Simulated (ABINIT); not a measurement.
# PbI2 (P-3m1): one start, several treatments of the self-energy, part 3 of 3

Wanted: the gap of PbI2 (P-3m1) under several approximations, with cost.

ABINIT 10.8.3; PBE and many-body steps on it, plane waves. Known limits of the many-body steps: not at the basis limit; exchange with frozen shells missing; no spin-orbit coupling; coarse k mesh.

So far. Step 10 (One-shot Hartree-Fock): Against G0W0 in ABINIT (3×3×2 mesh, 281 bands, screening to 152.4 eV, Godby-Needs plasmon pole), the gap moves by +4.338 eV. Step 12 (G0W0, contour deformation): Against G0W0 in ABINIT (3×3×2 mesh, 281 bands, screening to 152.4 eV, Godby-Needs plasmon pole), the gap moves by +0.047 eV.

## (13) Screening, 3×3×2 mesh, 281 bands, screening to 152.4 eV

This step: RPA screening on PBE, plane waves, norm-conserving pseudopotentials.

File run.abi:

```
acell 3*1.0 Angstrom
rprim 
  4.554999999978 0.000000000005 0.000000000000
  -2.277499999993 3.944745714217 0.000000000000
  0.000000000000 0.000000000000 6.977000000000
ntypat 2
znucl 82 53
natom 3
typat 1 2 2
xred 
  0.000000000000 0.000000000000 0.000000000000
  0.333333333333 0.666666666667 0.265000000000
  0.666666666667 0.333333333333 0.735000000000
pp_dirpath "pseudos"
pseudos "Pb.upf, I.upf"
ecut 31
ngkpt 3 3 2
nshiftk 1
shiftk 0 0 0
kptopt 1
chksymbreak 0
istwfk *1
occopt 1
irdwfk 1
optdriver 3
nband 281
ecuteps 5.6
inclvkb 2
awtr 1
symchi 1
gwcalctyp 1
nfreqre 0
nfreqim 16
indata_prefix "in"
outdata_prefix "out"
tmpdata_prefix "tmp"
```

Run with:

```sh
$ OMP_NUM_THREADS=1 mpirun -n 8 abinit run.abi > log
```

Numbers of over 12 decimals in the logs are rounded to 6 here.

The log of the run:

```text
.Version 10.8.3 of ABINIT. v10.8.2 released Aug 2026.

 Symmetries : space group P-3 m 1 (#164); Bravais hP (primitive hexag.)
[... echo of the input left out ...]
== DATASET  1 ==================================================================
-   mpi_nproc: 8, omp_nthreads: 1 (-1 if OMP is not activated)

--- !DatasetInfo
iteration_state: {dtset: 1, }
dimensions: {natom: 3, nkpt: 6, mband: 281, nsppol: 1, nspinor: 1, nspden: 1, mpw: 7018, }
cutoff_energies: {ecut:  31.0, pawecutdg:  -1.0, }
[...]
No. of calculated frequencies >  15, stop printing
 For q-point:  0.000010 0.000020 0.000030
  dielectric constant =   6.1388
  dielectric constant without local fields =   7.6806

  Average fulfillment of the sum rule on Im[epsilon] for q-point    1 :    114.37  [%]
[... wings left out ...]
  q-point number  2        q = ( 0.333333, 0.000000, 0.000000) [r.l.u.]
--------------------------------------------------------------------------------
[... chi0 elements left out ...]
  [... further frequencies ...]

 No. of calculated frequencies >  15, stop printing
  Average fulfillment of the sum rule on Im[epsilon] for q-point    2 :    122.38  [%]

 [... 4 further q-points ...]
```

It took 5.5 min on 8 MPI ranks of Intel Xeon Platinum 8259CL at 2.50GHz (Skylake/Cascade Lake), shared host; peak memory 2.9 GiB; 44 min of CPU time.

Numbers from this step:

```yaml
eps_infinity_with_local_fields_on_this_mesh_along_the_program_s_q_direction: 6.139
the_same_without_local_fields: 7.681
plasma_frequency: 17.55 eV
plane_waves_in_the_screening_matrix: 537
```

## (14) G0W0, analytic continuation

This step: G0W0 on PBE, plane waves, norm-conserving pseudopotentials.

run.abi: that of step 13 with these lines changed.

```diff
@@ -24,11 +24,18 @@
 irdwfk 1
-optdriver 3
+optdriver 4
 nband 281
+gwcalctyp 1
+ecutsigx 31
+symsigma 1
+nkptgw 2
+kptgw 
+  0.0000000000 0.0000000000 0.5000000000
+  0.0000000000 0.0000000000 0.0000000000
+bdgw 
+  12 17
+  12 17
 ecuteps 5.6
-inclvkb 2
-awtr 1
-symchi 1
-gwcalctyp 1
-nfreqre 0
-nfreqim 16
+irdscr 1
+nomegasi 12
+omegasimax 25 eV
 indata_prefix "in"
```

The log of the run:

```text
.Version 10.8.3 of ABINIT. v10.8.2 released Aug 2026.

 Symmetries : space group P-3 m 1 (#164); Bravais hP (primitive hexag.)
[... echo of the input left out ...]
== DATASET  1 ==================================================================
-   mpi_nproc: 8, omp_nthreads: 1 (-1 if OMP is not activated)

--- !DatasetInfo
iteration_state: {dtset: 1, }
dimensions: {natom: 3, nkpt: 6, mband: 281, nsppol: 1, nspinor: 1, nspden: 1, mpw: 7018, }
cutoff_energies: {ecut:  31.0, pawecutdg:  -1.0, }
[...]
Band     E0 <VxcDFT>   SigX SigC(E0)      Z dSigC/dE  Sig(E)    E-E0       E
[...]
17   2.255 -10.191  -7.064  -3.019   0.776  -0.288 -10.108   0.083   2.337
       17   0.000   0.000   0.000  -0.023  -0.019  -0.031  -0.020  -0.020  -0.020

== END DATASET(S) ==============================================================
================================================================================

 -outvars: echo values of variables after computation  --------
           etotal      0.0000000000E+00
            nband         281
             nkpt           6
          spgroup         164
 [... the other variables as echoed above ...]

 Calculation completed.
```

The job ended after 30 s (8 MPI ranks; peak memory 3.4 GiB; 4 min of CPU time).

Numbers from this step:

```
G0W0 gap on the points computed              : 2.984 eV
starting gap on the mesh                     : 2.221 eV
k of the valence top                         : 0, 0, 0.5
k of the conduction bottom                   : 0, 0, 0.5
least direct G0W0 gap on the computed points : 2.984 eV
```

Against G0W0 in ABINIT (3×3×2 mesh, 281 bands, screening to 152.4 eV, Godby-Needs plasmon pole), the gap moves by +0.070 eV.

## (15) Side by side

Times are wall times on 8 MPI ranks of Intel Xeon Platinum 8259CL at 2.50GHz (Skylake/Cascade Lake), shared host, good to a factor of about two. A run's time includes the screening step that it read.

| run | mesh | bands | screening cutoff (eV) | DFT gap (eV) | gap on the mesh (eV) | direct (eV) | ε∞ used | time |
| --- | --- | --- | --- | --- | --- | --- | --- | --- |
| G0W0, Godby-Needs plasmon pole | 3×3×2 | 281 | 152.4 | 2.221 | 2.914 | 2.914 | 6.14 | 2 min |
| G0W0, Hybertsen-Louie plasmon pole | 3×3×2 | 281 | 152.4 | 2.221 | 3.032 | 3.032 | 6.14 | 2 min |
| G0W0, von der Linden-Horsch plasmon pole | 3×3×2 | 281 | 152.4 | 2.221 | 2.958 | 2.958 | 6.14 | 1.8 min |
| G0W0, Engel-Farid plasmon pole | 3×3×2 | 281 | 152.4 | 2.221 | 2.979 | 2.979 | 6.14 | 1.7 min |
| one-shot SEX | 3×3×2 | 281 | 152.4 | 2.221 | 2.189 | 2.189 | 6.14 | 79 s |
| one-shot COHSEX | 3×3×2 | 281 | 152.4 | 2.221 | 3.859 | 3.859 | 6.14 | 80 s |
| one-shot Hartree-Fock | 3×3×2 | - | - | 2.221 | 7.252 | 7.252 | - | 4.3 s |
| G0W0, contour deformation | 3×3×2 | 281 | 152.4 | 2.221 | 2.961 | 2.961 | 6.22 | 3 min |
| G0W0, analytic continuation | 3×3×2 | 281 | 152.4 | 2.221 | 2.984 | 2.984 | 6.14 | 6 min |

## (16) What came out

```json
{
 "G0W0, Godby-Needs plasmon pole": "2.914 eV",
 "G0W0, Hybertsen-Louie plasmon pole": "3.032 eV",
 "G0W0, von der Linden-Horsch plasmon pole": "2.958 eV",
 "G0W0, Engel-Farid plasmon pole": "2.979 eV",
 "one-shot SEX": "2.189 eV",
 "one-shot COHSEX": "3.859 eV",
 "one-shot Hartree-Fock": "7.252 eV",
 "G0W0, contour deformation": "2.961 eV",
 "G0W0, analytic continuation": "2.984 eV",
 "known limits": "not at the basis limit; exchange with frozen shells missing; no spin-orbit coupling; coarse k mesh"
}
```

In words: G0W0, Hybertsen-Louie plasmon pole: +0.118 eV against G0W0, Godby-Needs plasmon pole. G0W0, von der Linden-Horsch plasmon pole: +0.044 eV against G0W0, Godby-Needs plasmon pole. G0W0, Engel-Farid plasmon pole: +0.065 eV against G0W0, Godby-Needs plasmon pole. One-shot SEX: −0.725 eV against G0W0, Godby-Needs plasmon pole. One-shot COHSEX: +0.945 eV against G0W0, Godby-Needs plasmon pole. One-shot Hartree-Fock: +4.338 eV against G0W0, Godby-Needs plasmon pole. G0W0, contour deformation: +0.047 eV against G0W0, Godby-Needs plasmon pole. G0W0, analytic continuation: +0.070 eV against G0W0, Godby-Needs plasmon pole. Bare exchange alone opens the gap to 7.25 eV; against G0W0, correlation takes back 4.34 eV. Static COHSEX lies above G0W0: it lacks the factor Z and overstates the Coulomb hole of the filled states. Bands and cutoff are finite, so the gap is not at the basis limit. The miss can reach some tenths of an eV and take either sign; the mesh is an error of its own. In the G0W0 runs levels were corrected at 2 k points alone, so a gap called «on the mesh» is the least over those, and an edge elsewhere would be missed. The 3×3×2 mesh is coarse for this cell, which bears on the long-range parts of exchange and screening. Where an edge is built on 6p states of lead, bismuth or thallium, scalar-relativistic gaps usually stand too wide, by a few tenths to over one eV. The norm-conserving file of at least one element keeps a d shell over frozen s and p shells of the same row. Exchange with those shells is missing from the self-energy, an error of 0.3 to 0.9 eV in cases checked, whose sign depends on which edge lies on those atoms. The many-body steps are scalar-relativistic: spin-orbit coupling is not in them.

[Paths, hosts, dates, memory and timing lines, banners, echoed tables and standing remarks are left out of the program output.]

[Logs are printed without paths, hosts, clocks, repeated set-up lines and the standing remarks that a program may print on its own settings, such as how far it seeks lower states.]

[Runs of the session that timed out or met a known fault of the program may be left out.]

[Hosts, paths, dates, database ids (printed as entryN), source tags and the programs' standing remarks are cut or masked in the printed files.]

[G0W0 gaps are taken among the corrected bands and points alone; a level outside them can change the order at an edge.]

[Where the unnamed code stands beside ABINIT at settings called matched, ABINIT's density can come from a denser mesh and the files from another edition; pairs whose starting gaps differed by over 0.03 eV were left out, so agreement reads better than it is.]
